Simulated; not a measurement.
# H_P (0) in a 54-atom cell of BP (F-43m), part 2 of 2

Aim: the structure, spin and electronic states of H_P in BP (F-43m) with charge 0. The model is a cell of 54 host atoms with 1 P taken out and 1 H put in.

Plane-wave PAW DFT, r2SCAN; relaxation and single points of a defect supercell.

So far. Step 2 (Geometry, r2SCAN): Among the atoms that came to bonding distance: B35–H10 1.21 Å (from 1.96).

### Step 3. Levels and charges at this geometry

Level of this step: plane-wave PAW DFT, r2SCAN; single point of a neutral defect supercell on the structure relaxed with r2SCAN; PAW set soft_1.

This run also reports how far each state near the gap is spread, and the spin density at the nuclei.

The input, q0_M2.point/input.yaml:

```yaml
crystal:
  checkpoint: "../q0_M2.relax.run"
  host: checkpoint
basis:
  ecutwfc: 500
  xc_grid: 2
hamiltonian:
  xc: r2scan
  pseudopotentials: { kind: paw, paw: { folder: soft_1 } }
kpoints:
  mp_grid: { grid: [2, 2, 2], shift: [0.5, 0.5, 0.5] }
magnetization:
  spin_polarized: true
  initial_magnetization: 2
  spin_locking: { lock_magnetization: hard }
scf:
  occupations: { method: fixed }
  max_iter: 80
output:
  forces: true
  eigenvalues: true
  charged_corrections:
    epsilon: 9.31
    static_epsilon: 9.42
    defect_position: [0.25, 0.583333, 0.583333]
  eigenstates: { localisation: true }
  populations: true
  efg: {}
  band_densities: [{ bands: [v1, v1] }, { bands: [c1, c1] }]
  write_density: true
  write_potential: true
  volumetric_format: npy
  elf: true
checkpoint:
  read: "../q0_M2.relax.run"
  write: "../q0_M2.point.run"
  compress: false
  write_wavefunctions: false
  write_every: 100000
```

The run is started by

```sh
$ dft run input.yaml --threads 4 --pin off --max-ram 7536MiB --backend cpu --events-out ev --progress --plain --runs-dir out
```

Numbers of over 12 decimals in the logs are rounded to 6 here.

Log:

```text
[...]
crystal.checkpoint: the structure is that of <dir>, a `relax` run, at its step 8: its result, under r2scan at a charge of 0 e; 54 atoms read, 0 with a starting moment; crystal.structure_sha256 for this input is
[...]
Crystal: 54 atoms, lattice volume = 630.129 Å³
Basis set: ecut = 500 eV, 16049 PW (Γ), exchange–correlation on 144×144×144 points (8 copies of the dense FFT grid, shifted against one another)
Bands: 161, of which v1, the nominal top of the filled ones, is band 106 counted from 1 (105 counted from 0)
Symmetry: 1 space group operations
[...]
k-points: 4 of 8 (time reversal used)
[...]
Stability of the state it starts from, as read at its close in the collinear treatment: not read, because the mixer in use, unlike msr1, does not test its closes by its own steps (another_mixer); its run was given moments
Starting moments: Σ|m| = 2 μB on 54 of 54 sites; this step starts from the density that it was given
[...]
SCF iter   1: F=—  HF=-24002.375044 eV  |F-HF|=—  |Δ(HF+E_count)|=         —  Δρ=4.84e-7 (↑4.84e-7 ↓1.76e-7)  dr2=4.78e-9  dr2_τ=2.12e-11  dr2_m=2.36e-10  M=2.000 μB ∫|m|=2.313 μB  β_m=1.20  ethr=7.11e-12  ⟨swp⟩=3.5  Hψ=3039  notcnv=0
[...]
SCF iter   2: F=-24002.375044 eV  HF=-24002.375044 eV  |F-HF|=1.04e-8  |Δ(HF+E_count)|=  6.62e-10  Δρ=8.38e-7 (↑8.38e-7 ↓2.08e-7)  dr2=1.56e-8  dr2_τ=5.51e-11  dr2_m=6.58e-10  M=2.000 μB ∫|m|=2.313 μB  ethr=2.25e-12  ⟨swp⟩=8.2  Hψ=5921  notcnv=0
SCF 1 converged in 2 iterations: F = -24002.375044 eV  dr2 = 1.56e-8
[...]
this state was not tested for a lower state beside it, because the mixer in use, unlike msr1, does not test its closes by its own steps (another_mixer; see scf.mixing.algorithm and scf.lower_state_search)
SCF converged after 2 iterations
Magnetization: 2.0000 μB (107.0000 up, 105.0000 down)
Absolute magnetization: 2.3197 μB (∫|ρ↑−ρ↓|, with the PAW one-centre terms)
[...]
Per-site moments (μB) at R_I (Å): [(0.00225833, 0.809965), (-0.00141778, 0.810407), (0.00548067, 0.808389), [... 51 left out ...]
Free energy (F): -24002.375044 eV
[...]
Internal energy: -24002.375044 eV  (E = F + TS)
E sigma→0 (E₀):  -24002.375044 eV
Fermi energy:    9.820122 (↑ 10.012806, ↓ 8.455336) eV
[...]
--- Forces (eV/Å), atoms counted from 1 ---
  atom   1  B     -0.00157618     0.00275143     0.00217339
  atom   2  P     -0.00044545     0.00088943     0.00075112
  [... 7 atoms left out ...]
  atom  10  H     -0.00051231    -0.00354719    -0.00023986
  [... 1 atom left out ...]
  atom  12  P     -0.00198474    -0.00287579     0.00192328
  [... 3 atoms left out ...]
  atom  16  P     -0.00670383     0.00014252    -0.00641731
  atom  17  B      0.00126525     0.01127478     0.00427685
  [... 4 atoms left out ...]
  atom  22  P      0.00489791    -0.00802051    -0.00483090
  [... 3 atoms left out ...]
  atom  26  P      0.00382358    -0.01050561    -0.00568639
  [... 1 atom left out ...]
  atom  28  P      0.00147390    -0.00069245    -0.00056414
  atom  29  B      0.00331796    -0.00170844     0.00433348
  [... 3 atoms left out ...]
  atom  33  B      0.00301568     0.00953724    -0.00100762
  [... 1 atom left out ...]
  atom  35  B     -0.00251332    -0.00212053    -0.00334566
  [... 19 atoms left out ...]
  max |Σ_I F_I| component: 2.14e-3 eV/Å
--- PAW observables at the nuclei: V_zz in 10²¹ V/m², potentials from the cell's mean, atoms counted from 1 ---
  [... 18 lines on atoms farther from the defect left out ...]
  atom  10  H  V_zz =    +1.820156   η = 0.0060   by run symmetry: allowed
            electrostatic potential = -45.286690 V   contact ρ = 3.037350 e/Å³   contact ρ_s (e/Å³): all electrons +0.102805, valence +0.103952
  [... 2 lines on atoms farther from the defect left out ...]
  atom  12  P  V_zz =    -1.251148   η = 0.1323   by run symmetry: allowed
[...]
atom  16  P  V_zz =    -1.283926   η = 0.0165   by run symmetry: allowed
[...]
atom  17  B  V_zz =    +1.683582   η = 0.0085   by run symmetry: allowed
[...]
atom  22  P  V_zz =    -0.907340   η = 0.8269   by run symmetry: allowed
[...]
atom  26  P  V_zz =    +1.087354   η = 0.5314   by run symmetry: allowed
[...]
atom  28  P  V_zz =    -1.250803   η = 0.1379   by run symmetry: allowed
[...]
atom  29  B  V_zz =    +1.169980   η = 0.0280   by run symmetry: allowed
[...]
atom  33  B  V_zz =    +1.662709   η = 0.0088   by run symmetry: allowed
[...]
atom  35  B  V_zz =    -0.846314   η = 0.0408   by run symmetry: allowed
[...]
--- Band table (eV; the first three rows and the last of 8) ---
[...]
[... further k-points left out ...]
--- Löwdin populations: 54 sites ---
  site symbol       q [e]    m [muB]
     0      B      3.6322     0.0046
     1      P      4.3013    -0.0027
  [... 7 atoms left out ...]
     9      H      0.9255    -0.0040
  [... 1 atom left out ...]
    11      P      4.2863     0.0070
  [... 3 atoms left out ...]
    15      P      4.2867     0.0079
    16      B      3.5028     0.5244
  [... 4 atoms left out ...]
    21      P      4.2802    -0.0275
  [... 3 atoms left out ...]
    25      P      4.2820    -0.0267
  [... 1 atom left out ...]
    27      P      4.2863     0.0069
    28      B      3.5420     0.6202
  [... 3 atoms left out ...]
    32      B      3.5044     0.5284
  [... 1 atom left out ...]
    34      B      3.6482     0.0752
  [... 19 atoms left out ...]
  spilling = 0.008571 (of n_electrons = 212.000000)
--- Band densities, each state counted as filled ---
  window                                       electrons  max residual (eV)  cut levels
  bands: [v1, v1]                    1.000000 + 1.000000             3.8e-5           0
  bands: [c1, c1]                    1.000000 + 1.000000             3.8e-5           0
```

Wall time 67 s (4 threads of Arm Neoverse V1, shared host); peak memory 2.9 GiB.

States next to the filling edge at the first k-point, on the run's own zero (eigenstates.tsv). The participation number counts the atoms that a state is spread over, of 54; bands count from 0.

| spin | band | energy (eV) | occupation | participation | largest share on | share |
| --- | --- | --- | --- | --- | --- | --- |
| down | 99 | 7.355 | 1.00 | 44.7 | B49 | 0.03 |
| down | 100 | 7.620 | 1.00 | 47.1 | B35 | 0.03 |
| down | 101 | 7.624 | 1.00 | 47.0 | B35 | 0.03 |
| down | 102 | 7.716 | 1.00 | 48.7 | B9 | 0.03 |
| down | 103 | 8.453 | 1.00 | 46.9 | B9 | 0.03 |
| down | 104 | 8.455 | 1.00 | 46.9 | B9 | 0.03 |
| down | 105 | 9.627 | 0.00 | 14.2 | B17 | 0.14 |
| down | 106 | 10.744 | 0.00 | 50.5 | B17 | 0.03 |
| down | 107 | 10.757 | 0.00 | 51.2 | B29 | 0.03 |
| down | 108 | 10.866 | 0.00 | 51.9 | B37 | 0.03 |
| down | 109 | 11.076 | 0.00 | 47.3 | B17 | 0.04 |
| up | 101 | 7.583 | 1.00 | 45.9 | B35 | 0.03 |
| up | 102 | 7.596 | 1.00 | 43.8 | B9 | 0.04 |
| up | 103 | 8.362 | 1.00 | 44.2 | B9 | 0.04 |
| up | 104 | 8.369 | 1.00 | 44.2 | B9 | 0.04 |
| up | 105 | 8.514 | 1.00 | 16.1 | B29 | 0.12 |
| up | 106 | 10.013 | 1.00 | 8.6 | B29 | 0.30 |
| up | 107 | 10.037 | 0.00 | 8.7 | B17 | 0.23 |
| up | 108 | 10.803 | 0.00 | 52.2 | P30 | 0.02 |
| up | 109 | 10.821 | 0.00 | 50.6 | P36 | 0.03 |
| up | 110 | 10.821 | 0.00 | 50.8 | P36 | 0.03 |
| up | 111 | 11.137 | 0.00 | 45.0 | B43 | 0.03 |

Under r2SCAN at the first k-point of a 2×2×2 shifted mesh, the highest filled state is spin up, spread over 9 of 54 atoms, and the lowest empty one, 0.39 eV below it, is spin down, spread over 14 of 54 atoms.

Valence electrons by atom (Löwdin), nearest atoms first, with the excess over far atoms of the same element, which can also hold differences between inequivalent host sites (the log counts sites from 0):

| atom | distance from the centre (Å) | electrons | excess |
| --- | --- | --- | --- |
| H10 | 0.77 | 0.925 | - |
| B35 | 1.97 | 3.648 | 0.024 |
| B29 | 2.19 | 3.542 | -0.082 |
| B33 | 2.20 | 3.504 | -0.120 |
| B17 | 2.20 | 3.503 | -0.122 |
| P28 | 3.19 | 4.286 | -0.015 |
| P16 | 3.19 | 4.287 | -0.015 |
| P12 | 3.19 | 4.286 | -0.015 |

The largest moments in the atoms' spheres: B29 0.23, B33 0.19, B17 0.19, B19 0.03, B41 0.03, B49 0.02 μB.

Contact couplings A = (2/3) μ0 ge μB gN μN ρs / (2S h), for each element's most abundant magnetic isotope:

| atom | isotope | distance from the centre (Å) | contact spin density (e/Å³) | A (MHz) |
| --- | --- | --- | --- | --- |
| B29 | 11B | 2.19 | 0.674 | 71.7 |
| B33 | 11B | 2.20 | 0.578 | 61.4 |
| B17 | 11B | 2.20 | 0.574 | 61.0 |
| B35 | 11B | 1.97 | 0.329 | 35.0 |
| H10 | 1H | 0.77 | 0.103 | 34.0 |
| B49 | 11B | 4.94 | 0.258 | 27.4 |
| B41 | 11B | 4.94 | 0.243 | 25.9 |
| B19 | 11B | 4.94 | 0.243 | 25.8 |
| P4 | 31P | 3.22 | -0.185 | -24.9 |
| P16 | 31P | 3.19 | 0.155 | 20.8 |

Spin density in the ac plane at fractional y = 0.583, through the centre, with atoms of P and H within 0.45 Å of it.

Values in units of 1e-2 e/Å³, 13 rows by 16 columns, each cell a mean:
```
 0.2  0.1  0.0  0.0  0.4  0.4  0.1  0.0  0.0  0.0  0.0  0.2  0.3  0.1 -0.1  0.2
-0.2  0.0  0.1  0.1  0.1  0.3  0.2  0.0  0.0  0.0  0.0  0.0  0.0  0.2  0.0 -0.6
 1.8  1.2  0.2  0.1  0.3  0.2  0.1  0.0  0.0 -0.1  0.0  0.1  0.0  0.6  0.6 -0.4
 6.4  5.8  1.4  0.2  1.4  1.6  0.4  0.1  0.2  0.2  0.1  0.7  0.2  0.2  1.0  0.3
 4.2  7.7  3.3  0.3  1.6  3.6  1.5  0.3  0.2  0.5  0.4  0.8  1.5  0.3  0.2 -0.5
 0.1  2.4  2.5  1.1  0.2  0.4  0.5  0.2  0.2  0.1  0.2  0.1  0.7  1.0  0.1 -0.5
-0.1  0.2  0.9  1.8  2.8  2.3  0.9  0.2  0.1  0.0  0.0  0.0  0.0  0.1 -0.2  0.0
 0.4  0.1  0.0  1.1  4.7  8.6  5.4  1.4  0.1  0.0  0.1  0.0  0.0  0.0  0.0  0.1
 0.4  0.4  0.0 -0.4  0.4  3.5  4.1  1.3 -0.3 -0.1  0.4  0.3  0.0 -0.1 -0.1  0.1
 0.0  0.0 -0.2 -0.1 -0.3  0.2  0.6  0.0 -0.5  0.0  0.0  0.0  0.0  0.0  0.0  0.0
 0.0  0.0  0.0  0.5  0.8  0.0  0.6  0.8  0.4 -0.1  0.1  0.0  0.0  0.0  0.0 -0.1
 0.0  0.0  0.0  0.3  1.3  1.1  0.1  0.0  0.0  0.0  0.9  1.5  0.6  0.0  0.0  0.0
 0.3  0.0  0.0  0.0  0.3  0.7  0.5  0.1  0.0  0.0  0.5  1.9  1.5  0.2 -0.2  0.3
```
Columns run along a (9.6 Å), rows up along c (9.6 Å). Atoms in or near the plane, at fractional coordinates: P at (0.25, 0.25), H at (0.28, 0.62), P at (0.25, 0.91), P at (0.58, 0.25), P at (0.58, 0.58), P at (0.58, 0.92), P at (0.92, 0.25), P at (0.92, 0.58), P at (0.92, 0.92).

Valence density in the ac plane at fractional y = 0.583, through the centre, with atoms of P and H within 0.45 Å of it. It is the smooth field of the valence electrons, not physical close to the nuclei.

Ten even steps from '0' (0.38 × 1e-1 e/Å³) to '9' (9.58 × 1e-1 e/Å³), each cell a mean:
```
645686478645686478644686478
633476126633466127633465127
531135324531135425531135424
521013577631013577521013677
521001367631001367631001367
531000135542101235532101245
431000134543322334543222345
431000256555565565555555666
531000279644686477645686578
531000036532465137633475127
521000001111135325531135325
521000000000013577521013577
631000000000001367631001367
532100011110001235532101235
543322222222222334543322234
555555555444555565555555565
545686478655786478645686478
633475137643576126633475127
531135335532245435531135325
521013577531013577521013577
631001367531001357531001367
532101235532101135532101235
543322234543322234543322234
555555565555555565555555565
```
Columns run along a (9.6 Å), rows up along c (9.6 Å). Atoms in or near the plane, at fractional coordinates: P at (0.25, 0.25), H at (0.28, 0.62), P at (0.25, 0.91), P at (0.58, 0.25), P at (0.58, 0.58), P at (0.58, 0.92), P at (0.92, 0.25), P at (0.92, 0.58), P at (0.92, 0.92).

Electrostatic potential energy in the ac plane at fractional y = 0.583, through the centre, with atoms of P and H within 0.45 Å of it. With pseudopotentials it is smooth inside the atoms' cores, unlike the true potential.

Ten even steps from '0' (-40 eV) to '9' (13 eV), each cell a mean:
```
888851026878851026888851026
789860002789851002789861001
589983000589984000589984000
589998522589998522589998522
889999877789999877889999877
899999998889999988889999988
789999998778988887678988887
789999988768865578668875578
889999965888851026888851026
799999986899851002789851002
589999999999984000589983000
589999999999998522589997522
789999999999999877889999877
889999999999999988889999988
678988998889988887678988887
668865578778865578668865578
888851026878851026888851026
789850002788851002789850002
589983000589984000589983000
589998522589998522589998522
789999877889999877889999877
889999988889999988889999988
678988987678988887678988887
667875678668875578668875578
```
Columns run along a (9.6 Å; values clipped at the 3rd and 97th percentile), rows up along c (9.6 Å). Atoms in or near the plane, at fractional coordinates: P at (0.25, 0.25), H at (0.28, 0.62), P at (0.25, 0.91), P at (0.58, 0.25), P at (0.58, 0.58), P at (0.58, 0.92), P at (0.92, 0.25), P at (0.92, 0.58), P at (0.92, 0.92).

From the caveats of place-levels on the r2SCAN run of this state at a 2×2×2 shifted mesh, each cut to its opening words:

- charge 0 (2 μB): its moments are held at its close (magnetization.spin_locking), by a field of 0.193 eV a Bohr magneton, and its energy and levels are of the state that this [...]
- charge 0 (2 μB): filled levels lie above empty ones at the fixed electron count
- charge 0 (2 μB): flagged: stability check not made

### Step 4. Summary of results

```
charge                                                                 : 0
total moment                                                           : 2.00 μB, locked in the input
energy over the lowest state of this charge, uncorrected               : 0.20 eV
energy gained in the first finished relaxation of this state as set up : 3.06 eV, from the randomly displaced start
largest displacement from the ideal sites                              : 0.77 Å
neighbours of H10                                                      : B 1.21, B 2.55, B 2.57, B 2.57, P 2.60, P 2.60, P 2.60 Å
move of H10 off its site                                               : 0.77 Å
highest filled state at the first k-point                              : spin up, spread over 9 of 54 atoms
lowest empty state at the first k-point                                : 0.39 eV below it, spin down, spread over 14 of 54 atoms
largest contact hyperfine coupling                                     : 72 MHz (11B, B29)
```

**Reading.** At charge 0 the cell relaxes by 3.06 eV from its start (a figure that depends in part on that start) in its first finished relaxation; after the last one (r2SCAN) atoms stand up to 0.77 Å from the ideal sites; at the first k-point the highest filled state is spread over 9 of 54 atoms and the lowest empty one lies 0.39 eV below it. place-levels (r2SCAN) holds charge 0 at 0 μB (lowest) and 2 μB (0.20 eV over the lowest), and puts (+1/0) at 0.32 eV and (0/−1) at 1.14 eV above the valence top, with a gap of 1.41 eV. Another run of this charge, with another spin or start, lies 0.20 eV lower under r2SCAN at a 2×2×2 shifted mesh, so this is not the ground state. The energy fell by 3.061 eV from the randomly displaced start; against the sites as typed, H10 ends farthest off, by 0.77 Å, once the mean shift is taken out. H10 ends 0.77 Å from where it was put, so the defect's name tells the start alone. Limits: r2SCAN makes the gap too small and tends to spread out bound carriers.

[Logs are printed without paths, hosts, clocks, repeated set-up lines and the standing remarks that a program may print on its own settings, such as how far it seeks lower states.]

[Hosts, paths, dates, database ids (printed as entryN), source tags and the programs' standing remarks are cut or masked in the printed files.]

[A defect's name tells the site on which it was built; relaxed atoms can leave that site.]

[For some hosts the program warned that the k-mesh of the response run may be too coarse for force constants and the static dielectric constant; such warnings are not shown here.]
